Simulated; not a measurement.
## The interstitial Cu_i (void) in GaN (F-43m) at charge +1

Wanted: the geometry of Cu_i (void) at charge +1 in GaN (F-43m), and the states that it brings. We take a cell of 54 host atoms with 1 Cu put in.

Method: plane-wave PAW DFT, r2SCAN; relaxation and single points of a defect supercell at fixed charge in a uniform background.

**1. The structure**

The cell holds 55 atoms: 27 Ga, 27 N and 1 Cu. Cell: a = 9.542 Å, b = 9.542 Å, c = 9.542 Å, α = 60.0°, β = 60.0°, γ = 60.0°. It derives from GaN (space group F-43m). Nearest the centre at fractional (0.250, 0.250, 0.917): Cu55 at 0.00 Å, Ga25 at 1.95 Å, Ga7 at 1.95 Å, Ga19 at 1.95 Å, Ga29 at 1.95 Å, N20 at 2.25 Å, N8 at 2.25 Å, N2 at 2.25 Å. The cell carries charge +1.

As a file:

```xyz
55
Lattice="0.0000 6.7473 6.7473 6.7473 0.0000 6.7473 6.7473 6.7473 0.0000" Properties=species:S:1:pos:R:3 pbc="T T T"
Ga    0.0000    0.0000    0.0000
N     1.1245    1.1245    1.1245
Ga    2.2491    2.2491    0.0000
N     3.3736    3.3736    1.1245
Ga    4.4982    4.4982    0.0000
N     5.6227    5.6227    1.1245
Ga    2.2491    0.0000    2.2491
N     3.3736    1.1245    3.3736
Ga    4.4982    2.2491    2.2491
N     5.6227    3.3736    3.3736
Ga    6.7473    4.4982    2.2491
N     7.8718    5.6227    3.3736
Ga    4.4982    0.0000    4.4982
N     5.6227    1.1245    5.6227
Ga    6.7473    2.2491    4.4982
N     7.8718    3.3736    5.6227
Ga    8.9964    4.4982    4.4982
N    10.1209    5.6227    5.6227
Ga    0.0000    2.2491    2.2491
N     1.1245    3.3736    3.3736
Ga    2.2491    4.4982    2.2491
N     3.3736    5.6227    3.3736
Ga    4.4982    6.7473    2.2491
N     5.6227    7.8718    3.3736
Ga    2.2491    2.2491    4.4982
N     3.3736    3.3736    5.6227
Ga    4.4982    4.4982    4.4982
N     5.6227    5.6227    5.6227
Ga    6.7473    6.7473    4.4982
N     7.8718    7.8718    5.6227
Ga    4.4982    2.2491    6.7473
N     5.6227    3.3736    7.8718
Ga    6.7473    4.4982    6.7473
N     7.8718    5.6227    7.8718
Ga    8.9964    6.7473    6.7473
N    10.1209    7.8718    7.8718
Ga    0.0000    4.4982    4.4982
N     1.1245    5.6227    5.6227
Ga    2.2491    6.7473    4.4982
N     3.3736    7.8718    5.6227
Ga    4.4982    8.9964    4.4982
N     5.6227   10.1209    5.6227
Ga    2.2491    4.4982    6.7473
N     3.3736    5.6227    7.8718
Ga    4.4982    6.7473    6.7473
N     5.6227    7.8718    7.8718
Ga    6.7473    8.9964    6.7473
N     7.8718   10.1209    7.8718
Ga    4.4982    4.4982    8.9964
N     5.6227    5.6227   10.1209
Ga    6.7473    6.7473    8.9964
N     7.8718    7.8718   10.1209
Ga    8.9964    8.9964    8.9964
N    10.1209   10.1209   10.1209
Cu    7.8718    7.8718    3.3736
```

Screening for the image-charge correction: ε∞ = 6.00, ε0 = 10.56, computed on the host (DFPT, PBEsol, on the r2SCAN cell), and a cell off the functional's own equilibrium shifts the ionic part.

The cell's shortest repeat is 9.5 Å.

**2. Geometry, r2SCAN**

Random displacements of about 0.05 Å break the site symmetry at the start, so that the relaxation can reach a distorted minimum if there is one. Forces are taken on a 2×2×2 shifted mesh. The cell holds 1 electron fewer than the neutral one, with a uniform background that keeps it neutral on the whole.

Contents of qp1.relax/input.yaml:

```yaml
crystal:
  lattice:
    - [0.0, 6.74729083, 6.74729083]
    - [6.74729083, 0.0, 6.74729083]
    - [6.74729083, 6.74729083, 0.0]
  atoms:
    - { symbol: Ga, position: [0.0, 0.0, 0.0] }
    - { symbol: "N", position: [0.08333333, 0.08333333, 0.08333333] }
    - { symbol: Ga, position: [0.0, 0.0, 0.33333333] }
    - { symbol: "N", position: [0.08333333, 0.08333333, 0.41666667] }
    - { symbol: Ga, position: [0.0, 0.0, 0.66666667] }
    - { symbol: "N", position: [0.08333333, 0.08333333, 0.75] }
    - { symbol: Ga, position: [0.0, 0.33333333, 0.0] }
    - { symbol: "N", position: [0.08333333, 0.41666667, 0.08333333] }
    - { symbol: Ga, position: [0.0, 0.33333333, 0.33333333] }
    - { symbol: "N", position: [0.08333333, 0.41666667, 0.41666667] }
    - { symbol: Ga, position: [0.0, 0.33333333, 0.66666667] }
    - { symbol: "N", position: [0.08333333, 0.41666667, 0.75] }
    - { symbol: Ga, position: [0.0, 0.66666667, 0.0] }
    - { symbol: "N", position: [0.08333333, 0.75, 0.08333333] }
    - { symbol: Ga, position: [0.0, 0.66666667, 0.33333333] }
    - { symbol: "N", position: [0.08333333, 0.75, 0.41666667] }
    - { symbol: Ga, position: [0.0, 0.66666667, 0.66666667] }
    - { symbol: "N", position: [0.08333333, 0.75, 0.75] }
    - { symbol: Ga, position: [0.33333333, 0.0, 0.0] }
    - { symbol: "N", position: [0.41666667, 0.08333333, 0.08333333] }
    - { symbol: Ga, position: [0.33333333, 0.0, 0.33333333] }
    - { symbol: "N", position: [0.41666667, 0.08333333, 0.41666667] }
    - { symbol: Ga, position: [0.33333333, 0.0, 0.66666667] }
    - { symbol: "N", position: [0.41666667, 0.08333333, 0.75] }
    - { symbol: Ga, position: [0.33333333, 0.33333333, 0.0] }
    - { symbol: "N", position: [0.41666667, 0.41666667, 0.08333333] }
    - { symbol: Ga, position: [0.33333333, 0.33333333, 0.33333333] }
    - { symbol: "N", position: [0.41666667, 0.41666667, 0.41666667] }
    - { symbol: Ga, position: [0.33333333, 0.33333333, 0.66666667] }
    - { symbol: "N", position: [0.41666667, 0.41666667, 0.75] }
    - { symbol: Ga, position: [0.33333333, 0.66666667, 0.0] }
    - { symbol: "N", position: [0.41666667, 0.75, 0.08333333] }
    - { symbol: Ga, position: [0.33333333, 0.66666667, 0.33333333] }
    - { symbol: "N", position: [0.41666667, 0.75, 0.41666667] }
    - { symbol: Ga, position: [0.33333333, 0.66666667, 0.66666667] }
    - { symbol: "N", position: [0.41666667, 0.75, 0.75] }
    - { symbol: Ga, position: [0.66666667, 0.0, 0.0] }
    - { symbol: "N", position: [0.75, 0.08333333, 0.08333333] }
    - { symbol: Ga, position: [0.66666667, 0.0, 0.33333333] }
    - { symbol: "N", position: [0.75, 0.08333333, 0.41666667] }
    - { symbol: Ga, position: [0.66666667, 0.0, 0.66666667] }
    - { symbol: "N", position: [0.75, 0.08333333, 0.75] }
    - { symbol: Ga, position: [0.66666667, 0.33333333, 0.0] }
    - { symbol: "N", position: [0.75, 0.41666667, 0.08333333] }
    - { symbol: Ga, position: [0.66666667, 0.33333333, 0.33333333] }
    - { symbol: "N", position: [0.75, 0.41666667, 0.41666667] }
    - { symbol: Ga, position: [0.66666667, 0.33333333, 0.66666667] }
    - { symbol: "N", position: [0.75, 0.41666667, 0.75] }
    - { symbol: Ga, position: [0.66666667, 0.66666667, 0.0] }
    - { symbol: "N", position: [0.75, 0.75, 0.08333333] }
    - { symbol: Ga, position: [0.66666667, 0.66666667, 0.33333333] }
    - { symbol: "N", position: [0.75, 0.75, 0.41666667] }
    - { symbol: Ga, position: [0.66666667, 0.66666667, 0.66666667] }
    - { symbol: "N", position: [0.75, 0.75, 0.75] }
    - { symbol: Cu, position: [0.25, 0.25, 0.916667] }
  host:
    repeats: [3, 3, 3]
    atoms:
      - { symbol: Ga, position: [0.0, 0.0, 0.0] }
      - { symbol: "N", position: [0.25, 0.25, 0.25] }
total_charge: 1
basis:
  ecutwfc: 500
  xc_grid: 2
hamiltonian:
  xc: r2scan
  pseudopotentials: { kind: paw, paw: { folder: soft_1 } }
kpoints:
  mp_grid: { grid: [2, 2, 2], shift: [0.5, 0.5, 0.5] }
scf:
  occupations: { method: fixed }
  max_iter: 80
output:
  forces: true
  charged_corrections:
    epsilon: 6.0
    static_epsilon: 10.56
    defect_position: [0.25, 0.25, 0.916667]
relax:
  f_tol: 0.02
  max_steps: 80
  random_displacement: { amplitude: 0.05, seed: 9886 }
checkpoint:
  write: "../qp1.relax.run"
  compress: false
  write_wavefunctions: true
  write_every: 100000
```

Command:

```bash
$ dft run input.yaml --threads 4 --pin off --max-ram 15073MiB --backend cpu --events-out ev --progress --plain --runs-dir out
```

Numbers of over 12 decimals in the logs are rounded to 6 here.

What it wrote:

```text
[... repeated set-up lines and file paths are left out, and long positions are rounded to six places ...]
Engine: dft, aarch64-unknown-linux-gnu
Pseudopotentials: kind: paw
Pseudopotential: Ga, paw, valence charge 13, recommended cutoff 500 eV (meta_gga), soft_1/Ga.paw
Pseudopotential: N, paw, valence charge 5, recommended cutoff 500 eV (meta_gga), soft_1/N.paw
Pseudopotential: Cu, paw, valence charge 19, recommended cutoff 500 eV (meta_gga), soft_1/Cu.paw
Functional definition: r2SCAN
  parameter k0 = 0.174
  parameter k1 = 0.065
  parameter a1 = 4.9479
  exchange = r2scan_x(k0 = k0, k1 = k1, a1 = a1)
  correlation = r2scan_c
Crystal: 55 atoms, lattice volume = 614.353 Å³
Basis set: ecut = 500 eV, 15593 PW (Γ), exchange–correlation on 144×144×144 points (8 copies of the dense FFT grid, shifted against one another)
Bands: 307, of which v1, the nominal top of the filled ones, is band 252 counted from 1 (251 counted from 0)
Symmetry: 1 space group operations
k-points: 4 of 8 (time reversal used)
Non-local potential: Ga, projectors of the file, l = 0: 2, l = 1: 2, l = 2: 3, l = 3: 1
Non-local potential: N, projectors of the file, l = 0: 2, l = 1: 2, l = 2: 1
Non-local potential: Cu, projectors of the file, l = 0: 3, l = 1: 2, l = 2: 3, l = 3: 1
PAW form: soft (Blöchl's): semilocal exchange-correlation on the pseudo side does not see the compensation charge
PAW frozen core: Ga, regenerated for the run's functional (the file was generated under x = pbe(κ = 0.804, μ = 0.219515), c = pbe(β = 0.066725))
PAW frozen core: N, regenerated for the run's functional (the file was generated under x = pbe(κ = 0.804, μ = 0.219515), c = pbe(β = 0.066725))
PAW frozen core: Cu, regenerated for the run's functional (the file was generated under x = pbe(κ = 0.804, μ = 0.219515), c = pbe(β = 0.066725))
PAW one-centre angular grid: Ga, 590 points (default); XC on 160 Gauss nodes
PAW one-centre angular grid: N, 302 points (default); XC on 160 Gauss nodes
PAW one-centre angular grid: Cu, 590 points (default); XC on 160 Gauss nodes
Initial density: superposition of atomic densities (chi_scale 0.1, normalization cell, long waves kept (reshape's long-wave potential 0.17 eV rms))
Initial wavefunctions: pseudopotential atomic-orbital guess
Functional: x = r2scan, c = r2scan; τ floored in thin density (d = 2e-4 eV/Å³)
SCF iter   1: F=—  HF=-119408.749222 eV  |F-HF|=—  |Δ(HF+E_count)|=         —  Δρ=1.20e-1  dr2=6.90e1  dr2_τ=7.52e0  ethr=3.10e-3  ⟨swp⟩=5.0  Hψ=3251  notcnv=0  defer=212
preconditioner: auto → Resta (q_TF=auto, 2.640 Å⁻¹)  ε∞=4.5  [insulator: Δε(μ)=2.980 eV  Ē_g=17.890 eV  n_scr=180 (ndim 8)  ℏωp=33.4 eV  f_vac=0.000  ε∞_Penn≈4.5]
SCF iter   2: F=—  HF=-119393.626312 eV  |F-HF|=—  |Δ(HF+E_count)|=    1.51e1  Δρ=5.33e-2  dr2=1.02e1  dr2_τ=9.26e-1  ethr=3.10e-3  ⟨swp⟩=3.0  Hψ=2357  notcnv=0  defer=212
SCF iter   3: F=—  HF=-119394.365090 eV  |F-HF|=—  |Δ(HF+E_count)|=   7.39e-1  Δρ=2.01e-2  dr2=1.92e0  dr2_τ=1.12e-1  ethr=2.03e-3  ⟨swp⟩=2.0  Hψ=2041  notcnv=0  defer=208
SCF iter   4: F=—  HF=-119394.495686 eV  |F-HF|=—  |Δ(HF+E_count)|=   1.31e-1  Δρ=1.74e-2  dr2=1.08e0  dr2_τ=3.52e-2  ethr=3.82e-4  ⟨swp⟩=3.0  Hψ=2378  notcnv=0  defer=210
SCF iter   5: F=—  HF=-119394.154782 eV  |F-HF|=—  |Δ(HF+E_count)|=   3.41e-1  Δρ=4.08e-3  dr2=6.41e-2  dr2_τ=2.49e-3  ethr=2.15e-4  ⟨swp⟩=3.0  Hψ=2312  notcnv=0  defer=212
SCF iter   6: F=—  HF=-119394.189245 eV  |F-HF|=—  |Δ(HF+E_count)|=   3.45e-2  Δρ=1.60e-3  dr2=1.32e-2  dr2_τ=7.76e-4  ethr=1.27e-5  ⟨swp⟩=2.2  Hψ=2282  notcnv=0  defer=212
SCF iter   7: F=—  HF=-119394.187210 eV  |F-HF|=—  |Δ(HF+E_count)|=   2.03e-3  Δρ=5.65e-4  dr2=1.59e-3  dr2_τ=3.44e-5  ethr=2.62e-6  ⟨swp⟩=2.0  Hψ=2023  notcnv=0  defer=212
SCF iter   8: F=—  HF=-119394.187127 eV  |F-HF|=—  |Δ(HF+E_count)|=   8.23e-5  Δρ=1.24e-4  dr2=5.03e-5  dr2_τ=3.62e-6  ethr=3.15e-7  ⟨swp⟩=2.0  Hψ=2091  notcnv=0  defer=209
SCF iter   9: F=—  HF=-119394.187157 eV  |F-HF|=—  |Δ(HF+E_count)|=   2.91e-5  Δρ=7.48e-5  dr2=1.88e-5  dr2_τ=7.29e-7  ethr=1.98e-9  ⟨swp⟩=4.5  Hψ=4258  notcnv=0
SCF iter  10: F=-119394.187155 eV  HF=-119394.187160 eV  |F-HF|=4.85e-6  |Δ(HF+E_count)|=   3.00e-6  Δρ=3.72e-5  dr2=5.65e-6  dr2_τ=4.40e-7  ethr=1.98e-9  ⟨swp⟩=4.0  Hψ=4007  notcnv=0
SCF 1 converged in 10 iterations: F = -119394.187155 eV  dr2 = 5.65e-6
  greatest PAW one-centre occupation: 1.002 electrons in one spin orbital (limit 2), on the Cu atom at site 54 (counted from 0), in its partial waves of l = 0
relax step   1: F+E_penalty+E_count = -119394.18715476 eV  Δ(F+E_penalty+E_count) = +0.000e0 eV  max|allowed force component| = 6.593e0 eV/Å  Δτ_max = 0.0000 Å  (10 SCF iters, dr2 threshold 1.00e-5 eV, accepted)
[... the SCF cycles and remarks between the steps are left out from here to the last step ...]
relax step   2: F+E_penalty+E_count = -119398.33025302 eV  Δ(F+E_penalty+E_count) = -4.143e0 eV  max|allowed force component| = 2.203e0 eV/Å  Δτ_max = 0.1843 Å  (8 SCF iters, dr2 threshold 1.00e-4 eV, accepted)
relax step   3: F+E_penalty+E_count = -119399.01425858 eV  Δ(F+E_penalty+E_count) = -6.840e-1 eV  max|allowed force component| = 7.747e-2 eV/Å  Δτ_max = 0.0820 Å  (7 SCF iters, dr2 threshold 1.00e-4 eV, accepted)
relax step   4: F+E_penalty+E_count = -119399.01570680 eV  Δ(F+E_penalty+E_count) = -1.448e-3 eV  max|allowed force component| = 2.016e-2 eV/Å  Δτ_max = 0.0373 Å  (8 SCF iters, accepted)
SCF iter   1: F=—  HF=-119399.012842 eV  |F-HF|=—  |Δ(HF+E_count)|=         —  Δρ=5.81e-4  dr2=7.55e-4  dr2_τ=5.32e-3  ethr=1.52e-6  ⟨swp⟩=4.8  Hψ=2800  notcnv=0  defer=212
SCF iter   2: F=—  HF=-119399.015810 eV  |F-HF|=—  |Δ(HF+E_count)|=   2.97e-3  Δρ=2.98e-4  dr2=1.49e-4  dr2_τ=4.83e-6  ethr=1.50e-7  ⟨swp⟩=2.0  Hψ=2360  notcnv=0  defer=212
SCF iter   3: F=—  HF=-119399.015859 eV  |F-HF|=—  |Δ(HF+E_count)|=   4.98e-5  Δρ=7.09e-5  dr2=1.40e-5  dr2_τ=1.60e-6  ethr=2.97e-8  ⟨swp⟩=2.0  Hψ=2039  notcnv=0  defer=197
SCF iter   4: F=—  HF=-119399.015824 eV  |F-HF|=—  |Δ(HF+E_count)|=   3.57e-5  Δρ=2.98e-5  dr2=3.78e-6  dr2_τ=1.36e-7  ethr=2.78e-9  ⟨swp⟩=2.0  Hψ=2039  notcnv=0  defer=197
SCF iter   5: F=—  HF=-119399.015824 eV  |F-HF|=—  |Δ(HF+E_count)|=   7.68e-7  Δρ=3.07e-5  dr2=3.46e-6  dr2_τ=8.20e-8  ethr=7.51e-10  ⟨swp⟩=2.0  Hψ=2039  notcnv=0  defer=197
SCF iter   6: F=—  HF=-119399.015823 eV  |F-HF|=—  |Δ(HF+E_count)|=   8.95e-7  Δρ=4.77e-6  dr2=1.04e-7  dr2_τ=1.39e-8  ethr=6.86e-10  ⟨swp⟩=2.0  Hψ=2039  notcnv=0  defer=197
SCF iter   7: F=-119399.015823 eV  HF=-119399.015823 eV  |F-HF|=1.75e-8  |Δ(HF+E_count)|=   3.61e-9  Δρ=1.72e-6  dr2=1.33e-8  dr2_τ=8.54e-10  ethr=1.98e-11  ⟨swp⟩=4.0  Hψ=3464  notcnv=0
SCF 5 converged in 7 iterations: F = -119399.015823 eV  dr2 = 1.33e-8
relax step   5: F+E_penalty+E_count = -119399.01582346 eV  Δ(F+E_penalty+E_count) = -1.167e-4 eV  max|allowed force component| = 2.266e-3 eV/Å  Δτ_max = 0.0094 Å  (7 SCF iters, accepted)
NSCF: frozen V_eff on 4 k-points
the band table was solved once a step of the walk had ended and its energy, with any forces and stress, was formed, with the checks that follow a solve (4698 applications of the Hamiltonian). They found nothing against the state; [...]
iter 1 solved again at ethr=2.64e-12 eV; its pass at ethr=3.10e-3 eV (dr2=1.33e-8 eV) is discarded
SCF iter   1: F=—  HF=-119399.015823 eV  |F-HF|=—  |Δ(HF+E_count)|=         —  Δρ=1.72e-6  dr2=1.33e-8  dr2_τ=8.55e-10  ethr=2.64e-12  ⟨swp⟩=2.5  Hψ=4357  notcnv=0
SCF iter   2: F=-119399.015823 eV  HF=-119399.015823 eV  |F-HF|=7.76e-9  |Δ(HF+E_count)|=   1.36e-8  Δρ=1.09e-6  dr2=5.57e-9  dr2_τ=1.70e-10  ethr=2.63e-12  ⟨swp⟩=3.0  Hψ=3256  notcnv=0
SCF 6 converged in 2 iterations: F = -119399.015823 eV  dr2 = 5.57e-9
NSCF: frozen V_eff on 4 k-points
the band table was solved once a step of the walk had ended and its energy, with any forces and stress, was formed, with the checks that follow a solve (3648 applications of the Hamiltonian). They found nothing against the state; [...]
SCF converged after 2 iterations
Free energy (F): -119399.015823 eV
Harris-Foulkes:  -119399.015823 eV  (|F-HF|=7.76e-9)
Internal energy: -119399.015823 eV  (E = F + TS)
E sigma→0 (E₀):  -119399.015823 eV
Fermi energy:    10.351765 eV
--- Per-component energies (eV) ---
  E_band       = -736.187233
  E_kinetic    = 6753.254384
  E_local      = -44371.722964  (includes V_loc(G=0)·N_el)
  E_nonlocal   = -513.847751
  E_hartree    = 27031.374271
  E_xc         = -3185.301844
  E_vxc        = -3863.852065  (∫ρ·V_xc dr)
  E_paw        = -59660.990403  (= ΣΔE_a)
  E_vpaw       = -13014.057943  (= ΣTr[D̂ρ^β])
  E_aug_tail   = 0.000989  (compensation charges beyond the density's cutoff)
  E_vtau       = 211.290055  (kinetic-family band-sum trace: ∫τ·v_τ [+ j·A + Jᵃ·Aᵃ] dr)
  E_ewald      = -45433.050384
  E_core_change = -18.732121  (= ΣΔE_core)
  E_smearing   = -0.000000  (= −TS)
  E_closure    = -0.000000  (closes the sum)
  E_deformation_potential = 18.515173  (in the stress; not in F)
  Σ components = -119399.015823   (vs F -119399.015823, Δ=0.00e0)
--- Forces (eV/Å), atoms counted from 1 ---
  atom   1  Ga     0.00012735    -0.00012266     0.00020356
  atom   2  N     -0.00055774     0.00021268    -0.00193167
  [... 4 atoms left out ...]
  atom   7  Ga     0.00017132     0.00004943    -0.00003848
  atom   8  N      0.00192793     0.00034459     0.00028508
  [... 3 atoms left out ...]
  atom  12  N     -0.00066303    -0.00156318     0.00030720
  [... 6 atoms left out ...]
  atom  19  Ga     0.00082650    -0.00079697     0.00101890
  atom  20  N      0.00009540     0.00231315    -0.00037741
  [... 4 atoms left out ...]
  atom  25  Ga    -0.00143129    -0.00091297    -0.00106903
  [... 3 atoms left out ...]
  atom  29  Ga     0.00020866     0.00057408    -0.00038739
  atom  30  N      0.00010482    -0.00043036     0.00189448
  [... 24 atoms left out ...]
  atom  55  Cu     0.00064489     0.00020023    -0.00057286
  max |Σ_I F_I| component: 4.85e-3 eV/Å
--- Charged-cell corrections in eV (Makov–Payne, q = +1.000 e, ε = 10.560) ---
  F (periodic)     = -119399.015823  (uncorrected; the corrections below are reported, never added to it)
  E_corr1          = +0.231646  (monopole, q²α_M/2εL)
  F Makov-Payne    = -119398.784177  (F + E_corr1; no measured alignment; for a localised charge, not one spread in a band: unchecked)
  no potential alignment in this run, which stands beside a crystal: run the host's input off dft write-host-input, and read the two finished runs by dft place-levels (neither reads a slab, a wire or a sheet, whose cell leaves a vacuum)
--- Band table (eV) ---
  k-point 0: bands = ["-104.9859", "-60.8945", "-60.8899", "-60.8886", [... 299 left out ...] "19.2468", "19.3736", "20.2710", "20.2891"]
  k-point 1: bands = ["-104.9859", "-60.8945", "-60.8899", "-60.8886", [... 299 left out ...] "18.9164", "19.4512", "19.6675", "19.8888"]
  [... further k-points left out ...]
--- Relaxed structure (5 steps of the walk, 5 accepted, 0 SCFs on fresh bases) ---
  F+E_penalty+E_count = -119399.01582346 eV   max|allowed force component| = 2.266e-3 eV/Å
  atoms:
    - { symbol: Ga, position: [-0.000567, 0.000525, -0.001150] }
    - { symbol: N, position: [0.081920, 0.082984, 0.084234] }
    [... 4 atoms left out ...]
    - { symbol: Ga, position: [-0.026237, 0.342979, 0.008278] }
    - { symbol: N, position: [0.082019, 0.418966, 0.084260] }
    [... 3 atoms left out ...]
    - { symbol: N, position: [0.081922, 0.418943, 0.748270] }
    [... 6 atoms left out ...]
    - { symbol: Ga, position: [0.341895, -0.025309, 0.008359] }
    - { symbol: N, position: [0.417846, 0.083113, 0.084262] }
    [... 4 atoms left out ...]
    - { symbol: Ga, position: [0.342112, 0.343282, 0.008578] }
    [... 3 atoms left out ...]
    - { symbol: Ga, position: [0.341910, 0.343078, 0.639943] }
    - { symbol: N, position: [0.417852, 0.418973, 0.748395] }
    [... 24 atoms left out ...]
    - { symbol: Cu, position: [0.250310, 0.251136, 0.916358] }
```

Wall time 7.2 min (4 threads of Arm Neoverse V1, shared host); peak memory 5.4 GiB; 28 min of CPU time.

Step by step:

```
step  energy less that of the first step (eV)  largest force component (eV/Å)
   1                                   0.0000                          6.5929
   2                                  -4.1431                          2.2027
   3                                  -4.8271                          0.0775
   4                                  -4.8286                          0.0202
   5                                  -4.8287                          0.0023
```

The atoms that moved most (Å, from the sites as typed, ahead of the random displacement, the mean shift of all atoms taken out):

```
atom      dx      dy      dz  length
Ga25   0.121   0.120   0.120   0.209
Ga29  -0.119  -0.119   0.117   0.205
Ga19  -0.119   0.117  -0.119   0.205
 Ga7   0.117  -0.118  -0.118   0.204
 N26   0.055   0.055   0.055   0.095
 N28  -0.053  -0.053   0.054   0.092
 N32  -0.053   0.053  -0.053   0.092
 N44   0.053  -0.053  -0.053   0.091
```

The largest force component ends at 0.0023 eV/Å, within the tolerance of 0.02 eV/Å. The energy fell by 4.83 eV, counted from the randomly displaced start.

Neighbours of Cu55 at the end:

```
atom  distance (Å)
Ga25         2.152
Ga29         2.154
Ga19         2.154
 Ga7         2.155
 N30         2.263
 N20         2.263
  N8         2.265
 N24         2.268
 N12         2.270
  N2         2.271
```

[end of part 1 of 2]

[Logs are printed without paths, hosts, clocks, repeated set-up lines and the standing remarks that a program may print on its own settings, such as how far it seeks lower states.]

[Hosts, paths, dates, database ids (printed as entryN), source tags and the programs' standing remarks are cut or masked in the printed files.]

[A defect's name tells the site on which it was built; relaxed atoms can leave that site.]

[For some hosts the program warned that the k-mesh of the response run may be too coarse for force constants and the static dielectric constant; such warnings are not shown here.]
